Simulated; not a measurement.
# BP (F-43m): F_P, q = 0

How does the lattice of BP (F-43m) respond to F_P at charge 0, and which states lie at the filling edge? The model is a cell of 54 host atoms with 1 P taken out and 1 F put in.

Method: plane-wave PAW DFT, r2SCAN; relaxation and single points of a defect supercell.

### Step 1. The starting structure

The cell holds 54 atoms: 27 B, 26 P and 1 F. Cell: a = 9.623 Å, b = 9.623 Å, c = 9.623 Å, α = 60.0°, β = 60.0°, γ = 60.0°. It derives from BP (space group F-43m). Nearest the centre at fractional (0.250, 0.583, 0.583): F10 at 0.00 Å, B35 at 1.96 Å, B29 at 1.96 Å, B17 at 1.96 Å, B33 at 1.96 Å, P28 at 3.21 Å, P14 at 3.21 Å, P6 at 3.21 Å.

Coordinates:

```xyz
54
Lattice="0.0000 6.8046 6.8046 6.8046 0.0000 6.8046 6.8046 6.8046 0.0000" Properties=species:S:1:pos:R:3 pbc="T T T"
B     0.0000    0.0000    0.0000
P     3.4023    3.4023    3.4023
B     2.2682    2.2682    0.0000
P     5.6705    5.6705    3.4023
B     4.5364    4.5364    0.0000
P     7.9386    7.9386    3.4023
B     2.2682    0.0000    2.2682
P     5.6705    3.4023    5.6705
B     4.5364    2.2682    2.2682
F     7.9386    5.6705    5.6705
B     6.8046    4.5364    2.2682
P    10.2068    7.9386    5.6705
B     4.5364    0.0000    4.5364
P     7.9386    3.4023    7.9386
B     6.8046    2.2682    4.5364
P    10.2068    5.6705    7.9386
B     9.0727    4.5364    4.5364
P    12.4750    7.9386    7.9386
B     0.0000    2.2682    2.2682
P     3.4023    5.6705    5.6705
B     2.2682    4.5364    2.2682
P     5.6705    7.9386    5.6705
B     4.5364    6.8046    2.2682
P     7.9386   10.2068    5.6705
B     2.2682    2.2682    4.5364
P     5.6705    5.6705    7.9386
B     4.5364    4.5364    4.5364
P     7.9386    7.9386    7.9386
B     6.8046    6.8046    4.5364
P    10.2068   10.2068    7.9386
B     4.5364    2.2682    6.8046
P     7.9386    5.6705   10.2068
B     6.8046    4.5364    6.8046
P    10.2068    7.9386   10.2068
B     9.0727    6.8046    6.8046
P    12.4750   10.2068   10.2068
B     0.0000    4.5364    4.5364
P     3.4023    7.9386    7.9386
B     2.2682    6.8046    4.5364
P     5.6705   10.2068    7.9386
B     4.5364    9.0727    4.5364
P     7.9386   12.4750    7.9386
B     2.2682    4.5364    6.8046
P     5.6705    7.9386   10.2068
B     4.5364    6.8046    6.8046
P     7.9386   10.2068   10.2068
B     6.8046    9.0727    6.8046
P    10.2068   12.4750   10.2068
B     4.5364    4.5364    9.0727
P     7.9386    7.9386   12.4750
B     6.8046    6.8046    9.0727
P    10.2068   10.2068   12.4750
B     9.0727    9.0727    9.0727
P    12.4750   12.4750   12.4750
```

Screening for the image-charge correction: ε∞ = 9.31, ε0 = 9.42, computed on the host (DFPT, PBEsol, on the r2SCAN cell), and a cell off the functional's own equilibrium shifts the ionic part.

The cell's shortest repeat is 9.6 Å.

### Step 2. Geometry, r2SCAN

Random displacements of about 0.05 Å break the site symmetry at the start, so that the relaxation can reach a distorted minimum if there is one. Forces are taken on a 2×2×2 shifted mesh.

Contents of q0.relax/input.yaml:

```yaml
crystal:
  lattice:
    - [0.0, 2.26818541, 2.26818541]
    - [2.26818541, 0.0, 2.26818541]
    - [2.26818541, 2.26818541, 0.0]
  atoms:
    - { symbol: B, position: [0.0, 0.0, 0.0] }
    - { symbol: P, position: [0.75, 0.75, 0.75] }
  supercell: [3, 3, 3]
  defects: [{ substitution: { at: 9, symbol: F } }]
basis:
  ecutwfc: 500
  xc_grid: 2
hamiltonian:
  xc: r2scan
  pseudopotentials: { kind: paw, paw: { folder: soft_1 } }
kpoints:
  mp_grid: { grid: [2, 2, 2], shift: [0.5, 0.5, 0.5] }
scf:
  occupations: { method: fixed }
  max_iter: 80
output:
  forces: true
  charged_corrections: { epsilon: 9.31, static_epsilon: 9.42 }
relax:
  f_tol: 0.02
  max_steps: 80
  random_displacement: { amplitude: 0.05, seed: 6253 }
checkpoint:
  write: "../q0.relax.run"
  compress: false
  write_wavefunctions: true
  write_every: 100000
```

The run is started by

```console
$ dft run input.yaml --threads 4 --pin off --max-ram 7536MiB --backend cpu --events-out ev --progress --plain --runs-dir out
```

Numbers of over 12 decimals in the logs are rounded to 6 here.

Log:

```text
[... repeated set-up lines and file paths are left out, and long positions are rounded to six places ...]
Engine: dft, aarch64-unknown-linux-gnu
Pseudopotentials: kind: paw
Pseudopotential: B, paw, valence charge 3, recommended cutoff 500 eV (meta_gga), soft_1/B.paw
Pseudopotential: P, paw, valence charge 5, recommended cutoff 500 eV (meta_gga), soft_1/P.paw
Pseudopotential: F, paw, valence charge 7, recommended cutoff 500 eV (meta_gga), soft_1/F.paw
Functional definition: r2SCAN
  parameter k0 = 0.174
  parameter k1 = 0.065
  parameter a1 = 4.9479
  exchange = r2scan_x(k0 = k0, k1 = k1, a1 = a1)
  correlation = r2scan_c
Crystal: 54 atoms, lattice volume = 630.129 Å³
Basis set: ecut = 500 eV, 16049 PW (Γ), exchange–correlation on 144×144×144 points (8 copies of the dense FFT grid, shifted against one another)
Bands: 163, of which v1, the nominal top of the filled ones, is band 109 counted from 1 (108 counted from 0)
Symmetry: 1 space group operations
k-points: 4 of 8 (time reversal used)
Non-local potential: B, projectors of the file, l = 0: 2, l = 1: 2, l = 2: 1
Non-local potential: P, projectors of the file, l = 0: 2, l = 1: 2, l = 2: 1
Non-local potential: F, projectors of the file, l = 0: 2, l = 1: 2, l = 2: 1
PAW form: soft (Blöchl's): semilocal exchange-correlation on the pseudo side does not see the compensation charge
PAW frozen core: B, regenerated for the run's functional (the file was generated under x = pbe(κ = 0.804, μ = 0.219515), c = pbe(β = 0.066725))
PAW frozen core: P, regenerated for the run's functional (the file was generated under x = pbe(κ = 0.804, μ = 0.219515), c = pbe(β = 0.066725))
PAW frozen core: F, regenerated for the run's functional (the file was generated under x = pbe(κ = 0.804, μ = 0.219515), c = pbe(β = 0.066725))
PAW one-centre angular grid: B, 302 points (default); XC on 223 of its mesh's 2233 points in the sphere
PAW one-centre angular grid: P, 302 points (default); XC on 160 Gauss nodes
PAW one-centre angular grid: F, 302 points (default); XC on 160 Gauss nodes
Initial density: superposition of atomic densities (chi_scale 0.1, normalization cell, long waves kept (reshape's long-wave potential 0.78 eV rms))
Initial wavefunctions: pseudopotential atomic-orbital guess
Functional: x = r2scan, c = r2scan; τ floored in thin density (d = 2e-4 eV/Å³)
SCF iter   1: F=—  HF=-24840.654433 eV  |F-HF|=—  |Δ(HF+E_count)|=         —  Δρ=1.88e-1  dr2=3.76e2  dr2_τ=1.17e1  ethr=3.10e-3  ⟨swp⟩=6.0  Hψ=2531  notcnv=0  defer=205
preconditioner: auto → Resta (q_TF=auto, 2.286 Å⁻¹)  ε∞=4.5  [insulator: Δε(μ)=0.053 eV  Ē_g=11.623 eV  n_scr=136 (ndim 8)  ℏωp=21.8 eV  f_vac=0.000  ε∞_Penn≈4.5]
SCF iter   2: F=—  HF=-24813.021722 eV  |F-HF|=—  |Δ(HF+E_count)|=    2.76e1  Δρ=1.27e-1  dr2=6.49e1  dr2_τ=8.15e0  ethr=3.10e-3  ⟨swp⟩=7.2  Hψ=3335  notcnv=0  defer=211
SCF iter   3: F=—  HF=-24796.426025 eV  |F-HF|=—  |Δ(HF+E_count)|=    1.66e1  Δρ=5.17e-2  dr2=1.35e1  dr2_τ=3.89e-1  ethr=3.10e-3  ⟨swp⟩=6.2  Hψ=1648  notcnv=0  defer=204
SCF iter   4: F=—  HF=-24795.211710 eV  |F-HF|=—  |Δ(HF+E_count)|=    1.21e0  Δρ=3.35e-2  dr2=6.24e0  dr2_τ=3.55e-1  ethr=3.10e-3  ⟨swp⟩=5.8  Hψ=1403  notcnv=0  defer=203
SCF iter   5: F=—  HF=-24794.190514 eV  |F-HF|=—  |Δ(HF+E_count)|=    1.02e0  Δρ=4.31e-3  dr2=3.49e-1  dr2_τ=1.91e-2  ethr=2.86e-3  ⟨swp⟩=3.8  Hψ=1154  notcnv=0  defer=203
SCF iter   6: F=—  HF=-24794.129598 eV  |F-HF|=—  |Δ(HF+E_count)|=   6.09e-2  Δρ=1.64e-3  dr2=4.52e-2  dr2_τ=4.69e-4  ethr=1.60e-4  ⟨swp⟩=5.2  Hψ=764  notcnv=0  defer=208
SCF iter   7: F=—  HF=-24794.125448 eV  |F-HF|=—  |Δ(HF+E_count)|=   4.15e-3  Δρ=6.80e-4  dr2=7.92e-3  dr2_τ=1.47e-4  ethr=2.07e-5  ⟨swp⟩=4.8  Hψ=926  notcnv=0  defer=208
SCF iter   8: F=—  HF=-24794.124132 eV  |F-HF|=—  |Δ(HF+E_count)|=   1.32e-3  Δρ=3.84e-4  dr2=1.69e-3  dr2_τ=4.46e-5  ethr=3.63e-6  ⟨swp⟩=4.5  Hψ=947  notcnv=0  defer=208
SCF iter   9: F=—  HF=-24794.123860 eV  |F-HF|=—  |Δ(HF+E_count)|=   2.72e-4  Δρ=2.37e-4  dr2=4.94e-4  dr2_τ=1.52e-5  ethr=7.77e-7  ⟨swp⟩=2.2  Hψ=766  notcnv=0  defer=208
SCF iter  10: F=—  HF=-24794.123757 eV  |F-HF|=—  |Δ(HF+E_count)|=   1.02e-4  Δρ=7.32e-5  dr2=3.72e-5  dr2_τ=1.33e-6  ethr=2.27e-7  ⟨swp⟩=3.0  Hψ=906  notcnv=0  defer=208
SCF iter  11: F=-24794.123750 eV  HF=-24794.123750 eV  |F-HF|=7.32e-8  |Δ(HF+E_count)|=   7.44e-6  Δρ=4.11e-6  dr2=1.51e-7  dr2_τ=1.10e-8  ethr=4.59e-9  ⟨swp⟩=7.2  Hψ=2268  notcnv=0
SCF 1 converged in 11 iterations: F = -24794.123750 eV  dr2 = 1.51e-7
  greatest PAW one-centre occupation: 0.952 electrons in one spin orbital (limit 2), on the F atom at site 9 (counted from 0), in its partial waves of l = 0
relax step   1: F+E_penalty+E_count = -24794.12374981 eV  Δ(F+E_penalty+E_count) = +0.000e0 eV  max|allowed force component| = 1.971e0 eV/Å  Δτ_max = 0.0000 Å  (11 SCF iters, dr2 threshold 1.00e-5 eV, accepted)
[... the SCF cycles and remarks between the steps are left out from here to the last step ...]
relax step   2: F+E_penalty+E_count = -24795.47936635 eV  Δ(F+E_penalty+E_count) = -1.356e0 eV  max|allowed force component| = 9.382e-1 eV/Å  Δτ_max = 0.0804 Å  (6 SCF iters, dr2 threshold 1.00e-4 eV, accepted)
relax step   3: F+E_penalty+E_count = -24795.92587007 eV  Δ(F+E_penalty+E_count) = -4.465e-1 eV  max|allowed force component| = 6.310e-1 eV/Å  Δτ_max = 0.2000 Å  (6 SCF iters, dr2 threshold 5.50e-5 eV, accepted)
relax step   4: F+E_penalty+E_count = -24796.20961825 eV  Δ(F+E_penalty+E_count) = -2.837e-1 eV  max|allowed force component| = 1.060e0 eV/Å  Δτ_max = 0.1942 Å  (6 SCF iters, dr2 threshold 9.02e-5 eV, accepted)
relax step   5: F+E_penalty+E_count = -24796.39911879 eV  Δ(F+E_penalty+E_count) = -1.895e-1 eV  max|allowed force component| = 9.190e-1 eV/Å  Δτ_max = 0.1968 Å  (6 SCF iters, dr2 threshold 1.00e-4 eV, accepted)
relax step   6: F+E_penalty+E_count = -24796.52152228 eV  Δ(F+E_penalty+E_count) = -1.224e-1 eV  max|allowed force component| = 7.982e-2 eV/Å  Δτ_max = 0.1275 Å  (6 SCF iters, dr2 threshold 1.00e-4 eV, accepted)
SCF iter   1: F=—  HF=-24796.521003 eV  |F-HF|=—  |Δ(HF+E_count)|=         —  Δρ=1.40e-3  dr2=1.64e-2  dr2_τ=1.80e-2  ethr=7.16e-5  ⟨swp⟩=5.0  Hψ=1312  notcnv=0  defer=208
SCF iter   2: F=—  HF=-24796.523358 eV  |F-HF|=—  |Δ(HF+E_count)|=   2.36e-3  Δρ=5.49e-4  dr2=1.64e-3  dr2_τ=1.68e-4  ethr=7.51e-6  ⟨swp⟩=3.0  Hψ=1135  notcnv=0  defer=208
SCF iter   3: F=—  HF=-24796.523167 eV  |F-HF|=—  |Δ(HF+E_count)|=   1.91e-4  Δρ=2.63e-4  dr2=3.43e-4  dr2_τ=1.91e-5  ethr=7.50e-7  ⟨swp⟩=2.0  Hψ=906  notcnv=0  defer=208
SCF iter   4: F=—  HF=-24796.523119 eV  |F-HF|=—  |Δ(HF+E_count)|=   4.77e-5  Δρ=5.14e-5  dr2=1.55e-5  dr2_τ=8.93e-7  ethr=1.57e-7  ⟨swp⟩=2.2  Hψ=907  notcnv=0  defer=205
SCF iter   5: F=—  HF=-24796.522901 eV  |F-HF|=—  |Δ(HF+E_count)|=   2.18e-4  Δρ=2.42e-5  dr2=2.79e-6  dr2_τ=2.05e-7  ethr=7.10e-9  ⟨swp⟩=2.8  Hψ=909  notcnv=0  defer=203
SCF iter   6: F=—  HF=-24796.522901 eV  |F-HF|=—  |Δ(HF+E_count)|=   2.31e-7  Δρ=8.02e-6  dr2=3.17e-7  dr2_τ=2.72e-8  ethr=1.28e-9  ⟨swp⟩=2.0  Hψ=906  notcnv=0  defer=203
SCF iter   7: F=-24796.522901 eV  HF=-24796.522901 eV  |F-HF|=3.51e-9  |Δ(HF+E_count)|=   4.47e-8  Δρ=1.63e-6  dr2=1.74e-8  dr2_τ=1.13e-9  ethr=4.59e-11  ⟨swp⟩=5.0  Hψ=2176  notcnv=0
SCF 7 converged in 7 iterations: F = -24796.522901 eV  dr2 = 1.74e-8
relax step   7: F+E_penalty+E_count = -24796.52290114 eV  Δ(F+E_penalty+E_count) = -1.379e-3 eV  max|allowed force component| = 1.508e-2 eV/Å  Δτ_max = 0.0193 Å  (7 SCF iters, accepted)
NSCF: frozen V_eff on 4 k-points
the band table was solved once a step of the walk had ended and its energy, with any forces and stress, was formed, with the checks that follow a solve (4007 applications of the Hamiltonian). They found nothing against the state; [...]
iter 1 solved again at ethr=7.99e-12 eV; its pass at ethr=3.10e-3 eV (dr2=1.74e-8 eV) is discarded
SCF iter   1: F=—  HF=-24796.522901 eV  |F-HF|=—  |Δ(HF+E_count)|=         —  Δρ=1.63e-6  dr2=1.74e-8  dr2_τ=1.13e-9  ethr=7.99e-12  ⟨swp⟩=1.0  Hψ=1820  notcnv=0
SCF iter   2: F=-24796.522901 eV  HF=-24796.522901 eV  |F-HF|=1.47e-9  |Δ(HF+E_count)|=   1.49e-9  Δρ=8.80e-7  dr2=3.97e-9  dr2_τ=2.75e-10  ethr=7.99e-12  ⟨swp⟩=4.0  Hψ=1544  notcnv=0
SCF 8 converged in 2 iterations: F = -24796.522901 eV  dr2 = 3.97e-9
NSCF: frozen V_eff on 4 k-points
the band table was solved once a step of the walk had ended and its energy, with any forces and stress, was formed, with the checks that follow a solve (2462 applications of the Hamiltonian). They found nothing against the state; [...]
SCF converged after 2 iterations
Free energy (F): -24796.522901 eV
Harris-Foulkes:  -24796.522901 eV  (|F-HF|=1.47e-9)
Internal energy: -24796.522901 eV  (E = F + TS)
E sigma→0 (E₀):  -24796.522901 eV
Fermi energy:    9.635272 eV
--- Per-component energies (eV) ---
  E_band       = 429.859693
  E_kinetic    = 3384.420331
  E_local      = -2362.354802  (includes V_loc(G=0)·N_el)
  E_nonlocal   = 1107.081631
  E_hartree    = 745.934785
  E_xc         = -2745.636270
  E_vxc        = -2984.972653  (∫ρ·V_xc dr)
  E_paw        = -17073.404354  (= ΣΔE_a)
  E_vpaw       = -344.855436  (= ΣTr[D̂ρ^β])
  E_aug_tail   = 0.000295  (compensation charges beyond the density's cutoff)
  E_vtau       = 138.670832  (kinetic-family band-sum trace: ∫τ·v_τ [+ j·A + Jᵃ·Aᵃ] dr)
  E_ewald      = -7849.673288
  E_core_change = -2.891230  (= ΣΔE_core)
  E_smearing   = -0.000000  (= −TS)
  E_closure    = -0.000000  (closes the sum)
  Σ components = -24796.522901   (vs F -24796.522901, Δ=0.00e0)
--- Forces (eV/Å), atoms counted from 1 ---
  atom   1  B      0.00000422    -0.00099174    -0.00010019
  atom   2  P      0.00192564    -0.00034235    -0.00013470
  [... 5 atoms left out ...]
  atom   8  P     -0.00402261    -0.00229483    -0.00158949
  [... 1 atom left out ...]
  atom  10  F      0.01138732     0.01324072     0.01500043
  [... 3 atoms left out ...]
  atom  14  P      0.00344708    -0.00145035    -0.00270681
  [... 1 atom left out ...]
  atom  16  P      0.00469668    -0.01408117     0.00780605
  atom  17  B      0.00906541    -0.00582980    -0.00526122
  [... 4 atoms left out ...]
  atom  22  P      0.00156095    -0.00271401     0.00620380
  [... 3 atoms left out ...]
  atom  26  P     -0.00256107     0.00489188    -0.00144890
  [... 2 atoms left out ...]
  atom  29  B     -0.00752409     0.00722379    -0.00541831
  [... 3 atoms left out ...]
  atom  33  B      0.00318010     0.00429098     0.00694448
  [... 1 atom left out ...]
  atom  35  B     -0.00100901     0.00509778    -0.00212740
  [... 19 atoms left out ...]
  max |Σ_I F_I| component: 3.72e-3 eV/Å
--- Band table (eV) ---
  k-point 0: bands = ["-17.8242", "-7.0980", "-6.0936", "-5.4913", [... 155 left out ...] "15.3909", "15.6375", "15.6929", "16.1673"]
  k-point 1: bands = ["-17.8242", "-6.7699", "-6.4211", "-6.0819", [... 155 left out ...] "15.3658", "15.4680", "15.5317", "15.6463"]
  [... further k-points left out ...]
--- Relaxed structure (7 steps of the walk, 7 accepted, 0 SCFs on fresh bases) ---
  F+E_penalty+E_count = -24796.52290114 eV   max|allowed force component| = 1.508e-2 eV/Å
  atoms:
    - { symbol: B, position: [0.000832, -8.911521973092163e-5, -5.717590766010611e-5] }
    - { symbol: P, position: [0.250640, 0.249466, 0.250610] }
    [... 5 atoms left out ...]
    - { symbol: P, position: [0.250965, 0.583449, 0.247769] }
    [... 1 atom left out ...]
    - { symbol: F, position: [0.272892, 0.605525, 0.510232] }
    [... 3 atoms left out ...]
    - { symbol: P, position: [0.250897, 0.917352, 0.248672] }
    [... 1 atom left out ...]
    - { symbol: P, position: [0.250108, 0.915414, 0.582889] }
    - { symbol: B, position: [-0.031030, 0.676668, 0.678283] }
    [... 4 atoms left out ...]
    - { symbol: P, position: [0.583858, 0.251530, 0.582753] }
    [... 3 atoms left out ...]
    - { symbol: P, position: [0.584827, 0.583369, 0.248714] }
    [... 2 atoms left out ...]
    - { symbol: B, position: [0.344211, 0.301455, 0.678269] }
    [... 3 atoms left out ...]
    - { symbol: B, position: [0.335092, 0.667628, 0.328542] }
    [... 1 atom left out ...]
    - { symbol: B, position: [0.343732, 0.676234, 0.678016] }
    [... 19 atoms left out ...]
```

Elapsed: 3.6 min, on 4 threads of Arm Neoverse V1, shared host; peak memory 3 GiB; 14 min of CPU time.

Relaxation path:

```tsv
step	energy less that of the first step (eV)	largest force component (eV/Å)
1	0.0000	1.9708
2	-1.3556	0.9382
3	-1.8021	0.6310
4	-2.0859	1.0596
5	-2.2754	0.9190
6	-2.3978	0.0798
7	-2.3992	0.0151
```

The atoms that moved most (Å, from the sites as typed, ahead of the random displacement, the mean shift of all atoms taken out):

```tsv
atom	dx	dy	dz	length
F10	-0.341	-0.342	0.299	0.568
B17	0.153	-0.132	-0.151	0.252
B29	-0.132	0.153	-0.151	0.252
B35	0.148	0.148	0.128	0.245
B33	-0.020	-0.021	0.011	0.031
P46	-0.005	0.015	0.007	0.017
P4	0.015	-0.005	0.006	0.017
P28	-0.003	-0.006	-0.016	0.017
```

The largest force component ends at 0.0151 eV/Å, within the tolerance of 0.02 eV/Å. The energy fell by 2.40 eV, counted from the randomly displaced start.

Neighbours of F10 at the end:

```tsv
atom	distance (Å)
B33	1.428
B17	2.452
B29	2.453
B35	2.490
P8	2.754
P14	2.780
P26	2.781
P46	3.213
P4	3.214
P52	3.248
P22	3.250
P16	3.272
P28	3.273
```

Among the atoms that came to bonding distance: B33–F10 1.43 Å (from 1.96).

(Continued in part 2 of 2.)

[Logs are printed without paths, hosts, clocks, repeated set-up lines and the standing remarks that a program may print on its own settings, such as how far it seeks lower states.]

[Hosts, paths, dates, database ids (printed as entryN), source tags and the programs' standing remarks are cut or masked in the printed files.]

[A defect's name tells the site on which it was built; relaxed atoms can leave that site.]

[For some hosts the program warned that the k-mesh of the response run may be too coarse for force constants and the static dielectric constant; such warnings are not shown here.]
